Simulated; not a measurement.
# HgS (P3_221): band gap by G0W0 on PBE, part 2 of 2

How far does one-shot GW move the PBE gap of HgS (P3_221)?

PBE, then G0W0 on it, plane waves, PAW. Known limits of the many-body steps: finite bands, screening cutoff and k mesh; no spin-orbit coupling in G0W0; d shells not analysed.

So far. Step 2 (The PBE band structure): Over mesh and path the gap is 1.681 eV, from k = (0.000, 0.000, 0.300) to k = Γ. The least direct gap found is 1.709 eV, at k = Γ. On the 6×6×2 mesh alone the same run gives 1.697 eV, so that mesh misses an edge of PBE: 1.697 − 1.681 = +0.016 eV. Step 3 (One-shot GW): Over all 14 irreducible mesh points the G0W0 gap is 2.667 eV, from k = (0.000, 0.000, -0.500) to k = Γ. The PBE gap of this run on the mesh is 1.697 eV.

In doubt: masses and optical values from hybrid runs of this build are listed as unsure (in some of the runs), which bears on the screening that GW takes from such a start.

### 4. Spin-orbit coupling in PBE

This run has two-component orbitals with spin-orbit coupling.

This step: DFT, PBE with spin-orbit coupling, plane waves, PAW.

Contents of input.yaml:

```yaml
crystal:
  lattice:
    - [4.4307081365, 0.0, 0.0]
    - [-2.2153540683, 3.837105803, 0.0]
    - [0.0, 0.0, 9.745591]
  atoms:
    - { symbol: Hg, position: [0.24155, 0.0, 0.66666667] }
    - { symbol: Hg, position: [0.75845, 0.75845, 0.0] }
    - { symbol: Hg, position: [0.0, 0.24155, 0.33333333] }
    - { symbol: S, position: [0.543488, 0.0, 0.16666667] }
    - { symbol: S, position: [0.456512, 0.456512, 0.5] }
    - { symbol: S, position: [0.0, 0.543488, 0.83333333] }
kpoints:
  mp_grid: { grid: [6, 6, 2] }
  band_path:
    path:
      - [0.0, 0.0, 0.0]
      - [0.5, 0.0, 0.0]
      - [0.33333333, 0.33333333, 0.0]
      - [0.0, 0.0, 0.5]
      - [0.5, 0.0, 0.5]
      - [0.33333333, 0.33333333, 0.5]
      - [0.0, 0.0, 0.3]
    npoints: 1
hamiltonian:
  xc: pbe
scf:
  occupations: { method: fixed }
  n_extra_bands: 12
magnetization:
  noncollinear: true
  spin_orbit: true
output:
  eigenvalues: true
  write_density: true
  write_potential: true
  elf: true
  volumetric_format: npy
```

The run is started by

```sh
dft run input.yaml --threads 3 --pin off --max-ram 64512MiB --backend cuda --events-out ev --progress --plain --runs-dir out --devices 1 --max-vram 24GiB  # rebuilt from the run's record
```

Numbers of over 12 decimals in the logs are rounded to 6 here.

Output:

```text
[...]
GPUs: using 1 of 1 available (devices: 1).
[...]
non-collinear run that drives no moment, with spin-orbit: no starting moment large enough to seed its density (crystal.atoms[].spin), no starting occupations that ask for one, no magnetisation constraint and no magnetic field, so the semilocal B_xc is pinned to zero
[...]
GPU FFT provider: cuFFT
GPU libraries: cuBLAS 13.8.2, cuFFT 12.4.0, cuSOLVER 12.3.4
Crystal: 6 atoms, lattice volume = 165.686 Å³
Basis set: ecut = 420 eV, 3267 PW (Γ)
Bands: 90, of which v1, the nominal top of the filled ones, is band 78 counted from 1 (77 counted from 0)
Symmetry: 6 space group operations + 6 with time reversal
[...]
k-points: 14 of 72 (time reversal used)
Projection manifold: j_resolved (fully-relativistic pseudo-atomic orbitals)
[...]
GPU buffer pool allocated for 64800 grid points (all kernels)
[...]
SCF iter   1: F=—  HF=-44269.658192 eV  |F-HF|=—  |Δ(HF+E_count)|=         —  Δρ=2.87e-2  dr2=1.28e0  dr2_m=0.00e0 (ungated)  ethr=3.10e-3  |M|=0.00e0 ∫|m|=0.00e0 μB  |m|>n=0.0e0 m-floor=0.0e0 τ_xc=0.0e0  β_m=0.30  ⟨swp⟩=5.3  Hψ=5034  notcnv=0  defer=103
[...]
spin=Noncollinear: Resta preconditioning applied to the charge; magnetization (m_x, m_y, m_z) channels mix plain (no charge-response kernel on spin).
SCF iter   2: F=—  HF=-44269.493404 eV  |F-HF|=—  |Δ(HF+E_count)|=   1.65e-1  Δρ=2.04e-2  dr2=6.05e-1  dr2_m=0.00e0 (ungated)  ethr=1.65e-3  |M|=0.00e0 ∫|m|=0.00e0 μB  |m|>n=0.0e0 m-floor=0.0e0 τ_xc=0.0e0  β_m=0.62  ⟨swp⟩=1.1  Hψ=1465  notcnv=0  defer=96
[...]
SCF iter   8: F=-44269.367743 eV  HF=-44269.367743 eV  |F-HF|=4.86e-8  |Δ(HF+E_count)|=   1.31e-6  Δρ=4.34e-6  dr2=3.83e-8  dr2_m=0.00e0 (ungated)  ethr=1.28e-10  |M|=0.00e0 ∫|m|=0.00e0 μB  |m|>n=0.0e0 m-floor=0.0e0 τ_xc=0.0e0  ⟨swp⟩=12.1  Hψ=5368  notcnv=0
SCF 1 converged in 8 iterations: F = -44269.367743 eV  dr2 = 3.83e-8
[...]
SCF converged after 8 iterations
Magnetization: |M| = 0.0000 μB,  M = (+0.0000, +0.0000, +0.0000) μB
Absolute magnetization: 0.0000 μB (∫|m|)
  site 0: m = (+0.0000, +0.0000, +0.0000) μB, |m| = 0.0000 μB  (R = 0.99 Å)
  site 1: m = (+0.0000, +0.0000, +0.0000) μB, |m| = 0.0000 μB  (R = 0.99 Å)
  site 2: m = (+0.0000, +0.0000, +0.0000) μB, |m| = 0.0000 μB  (R = 0.99 Å)
  site 3: m = (+0.0000, +0.0000, +0.0000) μB, |m| = 0.0000 μB  (R = 0.99 Å)
  site 4: m = (+0.0000, +0.0000, +0.0000) μB, |m| = 0.0000 μB  (R = 0.99 Å)
  site 5: m = (+0.0000, +0.0000, +0.0000) μB, |m| = 0.0000 μB  (R = 0.99 Å)
Free energy (F): -44269.367743 eV
[...]
Internal energy: -44269.367743 eV  (E = F + TS)
E sigma→0 (E₀):  -44269.367743 eV
Fermi energy:    6.500719 eV
[...]
--- Band table (eV; the first three rows and the last of 14) ---
  k-point 0: bands = [... 74 lower, 6.4775, 6.4775, 6.4881, 6.4881, 8.2027, 8.2027, 9.8758, 9.8758, ... 8 higher]
  k-point 1: bands = [... 74 lower, 6.4985, 6.4985, 6.5007, 6.5007, 8.9382, 8.9382, 8.9922, 8.9922, ... 8 higher]
  k-point 2: bands = [... 74 lower, 6.2163, 6.2398, 6.4006, 6.4463, 8.5506, 8.5561, 10.0217, 10.0555, ... 8 higher]
  k-point 13: bands = [... 74 lower, 5.2020, 5.2020, 5.9906, 5.9906, 9.5410, 9.5410, 9.8693, 9.8913, ... 8 higher]
```

The job ended after 4.1 s (1 × NVIDIA H100 80GB HBM3 (shared by 3 runs) with 3 threads of AMD EPYC 7R13 (Zen 3), shared host; peak memory 1.2 GiB).

Numbers from this step:

| Property | Result |
| --- | --- |
| gap | 1.686 eV |
| valence top at | k = (0.000, 0.000, 0.300) |
| conduction bottom at | Γ |
| least direct gap | 1.715 eV |

Over mesh and listed points the gap is 1.686 eV, from k = (0.000, 0.000, 0.300) to k = Γ. The least direct gap found is 1.715 eV, at k = Γ. On the 6×6×2 mesh alone the same run gives 1.702 eV, so that mesh misses an edge of PBE+SOC: 1.702 − 1.686 = +0.016 eV. PBE+SOC against PBE: 1.686 − 1.681 = +0.005 eV, with the same mesh, set of files (read in its fully relativistic form for the spin-orbit run) and cutoff, and both edges at the same k points. The spin-orbit run sees mesh and listed points alone, so its gap is an upper bound: the coupling can move an edge off these points, the more so as this crystal has no centre of inversion, and the change over the zone, its sign included where it is small, is not known.

### 5. Side by side

Each gap is the least one over the points named; times are wall times on shared hosts, not benchmarks. A G0W0 time includes the run's own self-consistent start. Runs with listed points see these and the mesh alone, so an edge that moves elsewhere is missed. Rows marked * are further runs, not shown as steps, whose inputs differ from the G0W0 step on the same start in the columns given; solver thresholds can differ too.

```tsv
level	mesh	files, cutoff	bands summed, screening	points	gap (eV)	valence top	conduction bottom	least direct gap (eV)	time
PBE	6×6×2	soft_2 PAW, 420 eV	-	mesh and path	1.681	(0.000, 0.000, 0.300)	Γ	1.709	3.5 s
PBE+SOC	6×6×2	soft_2 PAW, 420 eV	-	mesh and listed points	1.686	(0.000, 0.000, 0.300)	Γ	1.715	4.1 s
G0W0@PBE*	6×6×2	soft_2 PAW, 420 eV	200, 57 eV	all 14 irreducible mesh points	2.625	(0.000, 0.000, -0.500)	Γ	2.630	12 s
G0W0@PBE*	6×6×2	soft_2 PAW, 420 eV	496, 114 eV	all 14 irreducible mesh points	2.657	(0.000, 0.000, -0.500)	Γ	2.661	36 s
G0W0@PBE	6×6×2	soft_2 PAW, 420 eV	1024, 190 eV	all 14 irreducible mesh points	2.667	(0.000, 0.000, -0.500)	Γ	2.672	2.2 min
G0W0@PBE*	6×6×2	soft_2 PAW, 420 eV	496, 114 eV, plasmon pole	all 14 irreducible mesh points	2.735	(0.000, 0.000, -0.500)	Γ	2.742	45 s
```

### 6. What came out

- PBE gap over mesh and path: 1.681 eV, from k = (0.000, 0.000, 0.300) to k = Γ
- G0W0@PBE gap over all 14 irreducible mesh points: 2.667 eV, from k = (0.000, 0.000, -0.500) to k = Γ
- PBE+SOC gap over mesh and listed points: 1.686 eV
- estimated limit in bands and cutoff, on this mesh: 2.676 eV
- GW settings: 6×6×2 mesh, 985 empty bands, screening to 190 eV
- known limits: finite bands, screening cutoff and k mesh; no spin-orbit coupling in G0W0; d shells not analysed

**Reading.** Over all 14 irreducible mesh points the G0W0 gap is 2.667 eV, from k = (0.000, 0.000, -0.500) to k = Γ. The PBE gap of this run on the mesh is 1.697 eV. The two states that bound the G0W0 gap lie that far apart at the start, so the correction of the gap is 2.667 − 1.697 = +0.970 eV. The valence state moves by 5.693 − 6.485 = −0.792 eV and the conduction state by 8.360 − 8.182 = +0.178 eV, on the run's own scale; with 200 bands the edge states move by −0.293 and +0.635 eV, so the split between the edges depends on the bands and cutoff. Over mesh and path, PBE puts the valence top at k = (0.000, 0.000, 0.300), where no G0W0 correction was computed. The G0W0 gap over the whole zone is therefore not known from this run; at its settings it can only be equal to or under the 2.667 eV found, and no correction is carried over from another point. For the start itself the gap is 1.681 eV over mesh and path and 1.697 eV on the mesh of the G0W0 run. From 200 bands and 57 eV to 1024 bands and 190 eV the gap moves by 2.667 − 2.625 = +0.042 eV (rung by rung 2.625, 2.657, 2.667 eV); bands and screening cutoff rise together, so their parts are not told apart. A line in one over the bands through the two highest rungs gives 2.667 + (2.667 − 2.657) × 496 / (1024 − 496) = 2.676 eV, and through the pair below 2.657 + (2.657 − 2.625) × 200 / (496 − 200) = 2.679 eV. The two agree within 0.03 eV and the same two states bound the gap in each rung, so 2.676 eV is taken as an estimate of the limit on this mesh. With the plasmon pole model in place of the contour deformation model and all else as in the G0W0@PBE row with 496 bands, the gap differs by 2.735 − 2.657 = +0.078 eV. G0W0 on other starts in this series, not shown as steps and not all at these settings: 3.156 eV on HSE06 (6×6×2, soft_2 PAW, 496 bands, 114 eV) and 2.563 eV on LDA (6×6×2, soft_2 PAW, 496 bands, 114 eV). PBE+SOC against PBE: 1.686 − 1.681 = +0.005 eV, with the same mesh, set of files (read in its fully relativistic form for the spin-orbit run) and cutoff, and both edges at the same k points. The spin-orbit run sees mesh and listed points alone, so its gap is an upper bound: the coupling can move an edge off these points, the more so as this crystal has no centre of inversion, and the change over the zone, its sign included where it is small, is not known. What spin-orbit coupling does to the G0W0 levels was not computed, so no sum with the G0W0 gap is formed. The G0W0 runs are scalar-relativistic. One-shot GW is known to converge slowly in bands for compounds with shallow d shells. The cell holds Hg; the filling of the d shell and its place against the gap were not analysed here. No pair of G0W0 runs that differ in the mesh alone is shown (6×6×2 is a supercell whose nearest images lie 19 Å apart), so the error from the mesh is not known here. G0W0@PBE runs of this series with other atomic data on the same mesh, not shown as steps, give 2.650 eV (hard PAW, 690 eV, 496 bands, screening to 114 eV; the table's row with the same empty bands and screening cutoff has 2.657 eV); where bands and cutoffs differ too, the part of the files is not isolated.

[Paths, hosts, dates, memory and timing lines, banners, echoed tables and standing remarks are left out of the program output.]

[Logs are printed without paths, hosts, clocks, repeated set-up lines and the standing remarks that a program may print on its own settings, such as how far it seeks lower states.]

[Runs of the session that timed out or met a known fault of the program may be left out.]

[Cells called generated may have been cut or substituted from an entry of the Crystallography Open Database or the Materials Project.]

[Hosts, paths, dates, database ids (printed as entryN), source tags and the programs' standing remarks are cut or masked in the printed files.]

[Where an RPA ε∞ is given, it is that of the G0W0 mesh and is not shown converged in it. Names of k-points follow the symmetry that the program found, which can be lower than the space group named. Band edges on a path are those of the sampled points; other points can move an edge, and change direct to indirect where valleys lie close.]

[Hybrid gaps are those of their k-mesh and are not shown converged in it.]
